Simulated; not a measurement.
# Zero-point energy, heat capacity and entropy of AlRu at 200 K from a 2×2×2 phonon mesh

## Problem

AlRu crystallises in the CsCl structure, with one atom of each kind in a cubic cell. Its vibrational free energy is needed when its stability is weighed against that of competing phases. A supercell of 2×2×2 cells holds only 16 atoms, and its vibrations give the phonon frequencies at the zone centre and at three kinds of zone-boundary point. The question is whether these few frequencies suffice for the thermodynamic functions at 200 K.

| quantity | symbol | value | unit | origin |
| --- | --- | --- | --- | --- |
| temperature | $T$ | 200 | K | chosen condition |
| atoms in the cell | $n$ | 2 | – | from the cell |

Constants: 0.12398 meV per cm⁻¹; $R$ = 8.3145 J/(mol K).

The frequencies were computed by density-functional linear response with the PBE functional. The crystal has no gap, so no macroscopic field splits the optical modes at $\mathbf q=0$.

Computed frequencies (cm⁻¹) at the irreducible points of the 2×2×2 mesh; q in units of the reciprocal lattice vectors; no macroscopic field at q = 0, where the three acoustic modes are set to zero (computed: unnamed code, DFT PBE, scalar-relativistic, plane waves, PAW; PAW set soft_1):

| q | points in the star | mode 1 | mode 2 | mode 3 | mode 4 | mode 5 | mode 6 |
| --- | --- | --- | --- | --- | --- | --- | --- |
| (0, 0, 0) | 1 | 0 | 0 | 0 | 307.5 | 307.5 | 307.5 |
| (0, 0, 0.5) | 3 | 158.1 | 158.1 | 211.0 | 282.2 | 282.2 | 336.1 |
| (0, 0.5, 0.5) | 3 | 112.9 | 112.9 | 189.4 | 271.1 | 346.8 | 346.8 |
| (0.5, 0.5, 0.5) | 1 | 198.5 | 198.5 | 198.5 | 337.6 | 337.6 | 337.6 |

1. Derive the contribution of one harmonic mode to the zero-point energy, the heat capacity and the entropy.
2. Show which wavevectors the supercell contains, and replace the zone average by a weighted sum.
3. Evaluate the zero-point energy, and the heat capacity with and without the three modes of zero frequency.
4. Evaluate the entropy, for which those modes can't be used as they stand.
5. Compare the results with a dense sampling of the zone and account for the differences.

## Solution

### One harmonic mode

A mode of angular frequency $\omega$ has the levels $(m+\tfrac12)\hbar\omega$. With $x=\hbar\omega/k_BT$, its partition function is a geometric series:

$$Q=\sum_{m=0}^{\infty}e^{-(m+1/2)x}=\frac{e^{-x/2}}{1-e^{-x}}.$$

The free energy $F=-k_BT\ln Q$ and the energy $U=k_BT^2\,\partial\ln Q/\partial T$ are therefore

$$F=\frac{\hbar\omega}{2}+k_BT\ln(1-e^{-x}),\qquad U=\frac{\hbar\omega}{2}+\frac{\hbar\omega}{e^x-1}.$$

The first term of $U$ is the zero-point energy. Since $dx/dT=-x/T$, differentiation gives the heat capacity, and $(U-F)/T$ gives the entropy:

$$c(x)=k_B\frac{x^2e^x}{(e^x-1)^2},\qquad s(x)=k_B\left[\frac{x}{e^x-1}-\ln(1-e^{-x})\right].$$

As $x\to0$, $c\to k_B$, but $s\to k_B(1-\ln x)$, which diverges.

### From the zone to eight wavevectors

In the harmonic crystal the modes are independent. For any of the three mode functions $f$, the value per atom is

$$\frac1n\sum_{j=1}^{3n}\int_{\rm BZ}\frac{d^3q}{V_{\rm BZ}}\,f(\omega_{j\mathbf q}).$$

A vibration that repeats after two cells along each axis satisfies $e^{2\pi i\cdot2q_i}=1$, so each component $q_i$ is 0 or ½. This gives eight wavevectors, which symmetry groups into stars of 1, 3, 3 and 1. The approximation is to let each wavevector stand for one eighth of the zone:

$$\frac{1}{8n}\sum_{\mathbf q}w_{\mathbf q}\sum_{j=1}^{3n}f(\omega_{j\mathbf q}),$$

where $w_{\mathbf q}$ is the number of points in the star. There are $24n=48$ modes in all, three of them with zero frequency.

For a wavenumber $\tilde\nu$ in cm⁻¹ and $T$ in kelvin, $x=1.4388\,\tilde\nu/T$. Summing over the modes of non-zero frequency gives the following table, in the same order of points as before. A sum can differ in its last figure from that of the printed, rounded frequencies.

Sums over the modes of non-zero frequency at each point, with x = 1.4388 ν̃/T (arithmetic):

| points in the star | Σ ν̃ (cm⁻¹) | Σ C/k_B | Σ S/k_B |
| --- | --- | --- | --- |
| 1 | 922.6 | 2.026 | 1.163 |
| 3 | 1428 | 4.688 | 3.745 |
| 3 | 1380 | 4.707 | 4.332 |
| 1 | 1608 | 4.414 | 3.155 |

### Zero-point energy

$$Z=\frac{hc}{2}\,\frac{\sum_{\mathbf q}w_{\mathbf q}\sum_j\tilde\nu_{j\mathbf q}}{8n}$$

$$Z=\frac{0.5\times0.12398\times(922.6+3\times1428+3\times1380+1608)}{8\times2}=42.44\ \text{meV per atom}.$$

### Heat capacity

Without the zero-frequency modes,

$$C'=\frac{8.3145\times(2.026+3\times4.688+3\times4.707+4.414)}{8\times2}=17.99\ \text{J/(mol K)},$$

per mole of atoms. Counting each of the three acoustic modes at its classical limit $k_B$ gives

$$C_V=C'+\frac{3R}{8n}=17.99+\frac{3\times8.3145}{16}=19.55\ \text{J/(mol K)}.$$

### Entropy

The three divergent terms are left out, and the sum over the other 45 modes is scaled up to 48:

$$S=\frac{8.3145\times(1.163+3\times3.745+3\times4.332+3.155)}{8\times2}\times\frac{48}{45}=15.82\ \text{J/(mol K)}.$$

The scaling gives each missing mode the mean entropy of the others, about $0.6\,k_B$.

| step | symbol | value | unit |
| --- | --- | --- | --- |
| zero-point energy an atom | $Z$ | 42.44 | meV |
| heat capacity a mole of atoms, zero-frequency modes dropped | $C'$ | 17.99 | J/(mol K) |
| heat capacity with the three acoustic modes at q = 0 counted as classical | $C_V$ | 19.55 | J/(mol K) |
| entropy a mole of atoms, renormalised to 3N modes | $S$ | 15.82 | J/(mol K) |

### Comparison with a dense mesh

The reference is a harmonic sum over a dense mesh, interpolated from a 4×4×4 mesh computed at the same level. The comparison therefore tests the sampling of the zone, not the functional or the harmonic approximation. The starting structure came from the Crystallography Open Database.

The runs behind the computed values (settings):

| task | program | k mesh | q mesh or supercell | cutoff | occupations | volume an atom (Å³) | gap on the mesh (eV) |
| --- | --- | --- | --- | --- | --- | --- | --- |
| phonons by linear response | unnamed code | 12×12×12 | 4×4×4 | 420 eV | methfessel-paxton 0.2 eV | 13.552 | none |

| quantity | estimate | reference | unit | estimate less reference |
| --- | --- | --- | --- | --- |
| zero-point energy, against the sum over a dense mesh interpolated from the 4×4×4 mesh | 42.44 | 43.01 (a) | meV | −0.57 (−1.3 %) |
| heat capacity without the zero-frequency modes, against the sum over a dense mesh interpolated from the 4×4×4 mesh | 17.99 | 19.60 (a) | J/(mol K) | −1.6 (−8.2 %) |
| heat capacity with them, against the sum over a dense mesh interpolated from the 4×4×4 mesh | 19.55 | 19.60 (a) | J/(mol K) | −0.050 (−0.3 %) |
| entropy, against the sum over a dense mesh interpolated from the 4×4×4 mesh | 15.82 | 17.27 (a) | J/(mol K) | −1.4 (−8.4 %) |

(a) Full calculation: unnamed code, DFT PBE, scalar-relativistic, plane waves, PAW; PAW set soft_1.

The heat capacity shows the cost of dropping the acoustic modes most directly: restoring them adds 1.56 J/(mol K), nearly the whole deficit.

For the other two quantities, the eighth of the zone around $\mathbf q=0$ can be treated as a sphere in which $x=x_su$, with $u$ running from 0 to 1. Its radius is about 0.31 reciprocal lattice vectors, roughly a third to two thirds of the way to the boundary points. In the full calculation the acoustic frequencies at this radius average roughly 130 cm⁻¹, which puts $x_s$ near 0.9 at 200 K; a range of 0.8 to 1 is used here. The mean entropy of a mode in the sphere is

$$k_B\int_0^1 3u^2\,[1-\ln(x_su)]\,du=k_B\left(\tfrac43-\ln x_s\right),$$

or about 1.3 to 1.6 $k_B$. The scaled sum thus misses 0.7 to 0.9 $k_B$ for each of three modes. As one $k_B$ in the supercell is worth $R/16$, about 0.5 J/(mol K), the loss is 1.1 to 1.4 J/(mol K). This argument accounts for most or all of the entropy deficit.

The same sphere shows that the good zero-point energy owes something to cancellation. The mean of $u$ is $\int_0^1 3u^3\,du=\tfrac34$, so the acoustic modes set to zero should have added about 1 meV per atom. The actual deficit is only 0.57 meV, which means that the other points overcount by roughly half a meV. The full calculation shows that this excess lies in the acoustic branches, which are high at (0, 0, ½) and (½, ½, ½), while the optical branches have almost the same average on the 4×4×4 mesh.

The mesh is therefore good for the zero-point energy and, with the acoustic modes counted classically, for the heat capacity at 200 K. It is not good enough for the entropy, which comes out about 8 % low. A shifted mesh that avoids $\mathbf q=0$ is a better choice for a similar number of points.

### Range of validity

The zero-point result doesn't depend on temperature. For the heat capacity, the expansion $c\simeq k_B(1-x^2/12)$ and the mean $\tfrac35x_s^2$ of $x^2$ in the sphere give an average of $k_B(1-x_s^2/20)$. The classical count is thus too high by 3 to 5 % for these three modes at 200 K, and by up to about 20 % at 100 K, where $x_s$ has doubled.

Well below 100 K the method fails. The classical modes leave a constant heat capacity of $3R/16$, and the scaled entropy vanishes exponentially. In the crystal, the acoustic modes with $\hbar\omega<k_BT$ fill a volume of $\mathbf q$-space proportional to $T^3$ and carry about $k_B$ each, so Debye's $T^3$ law takes over.

Towards high temperature the heat capacity approaches $3R$ on any mesh once the acoustic modes are counted. The entropy error doesn't vanish: every mode then contributes $k_B(1-\ln x)$, and a change of $T$ shifts all the logarithms equally, leaving the difference between missing and average modes fixed. Thermal expansion and anharmonicity eventually limit the harmonic description itself, however dense the mesh.

Wall times in the study that this comes from, which may hold more runs than are used here (PBE, AlRu, 2 atoms, cutoff 420 eV), all on 1 × NVIDIA GB200 (shared by up to 2 runs) with 16 threads of Arm Neoverse V2, shared host:

| run | k-mesh | q-mesh | dense mesh | wall time |
| --- | --- | --- | --- | --- |
| cell relaxation | 10×10×10 | – | – | 2.1 s |
| DFPT phonons and electron-phonon coupling | 12×12×12 | 4×4×4 | 20×20×20 | 35 s |
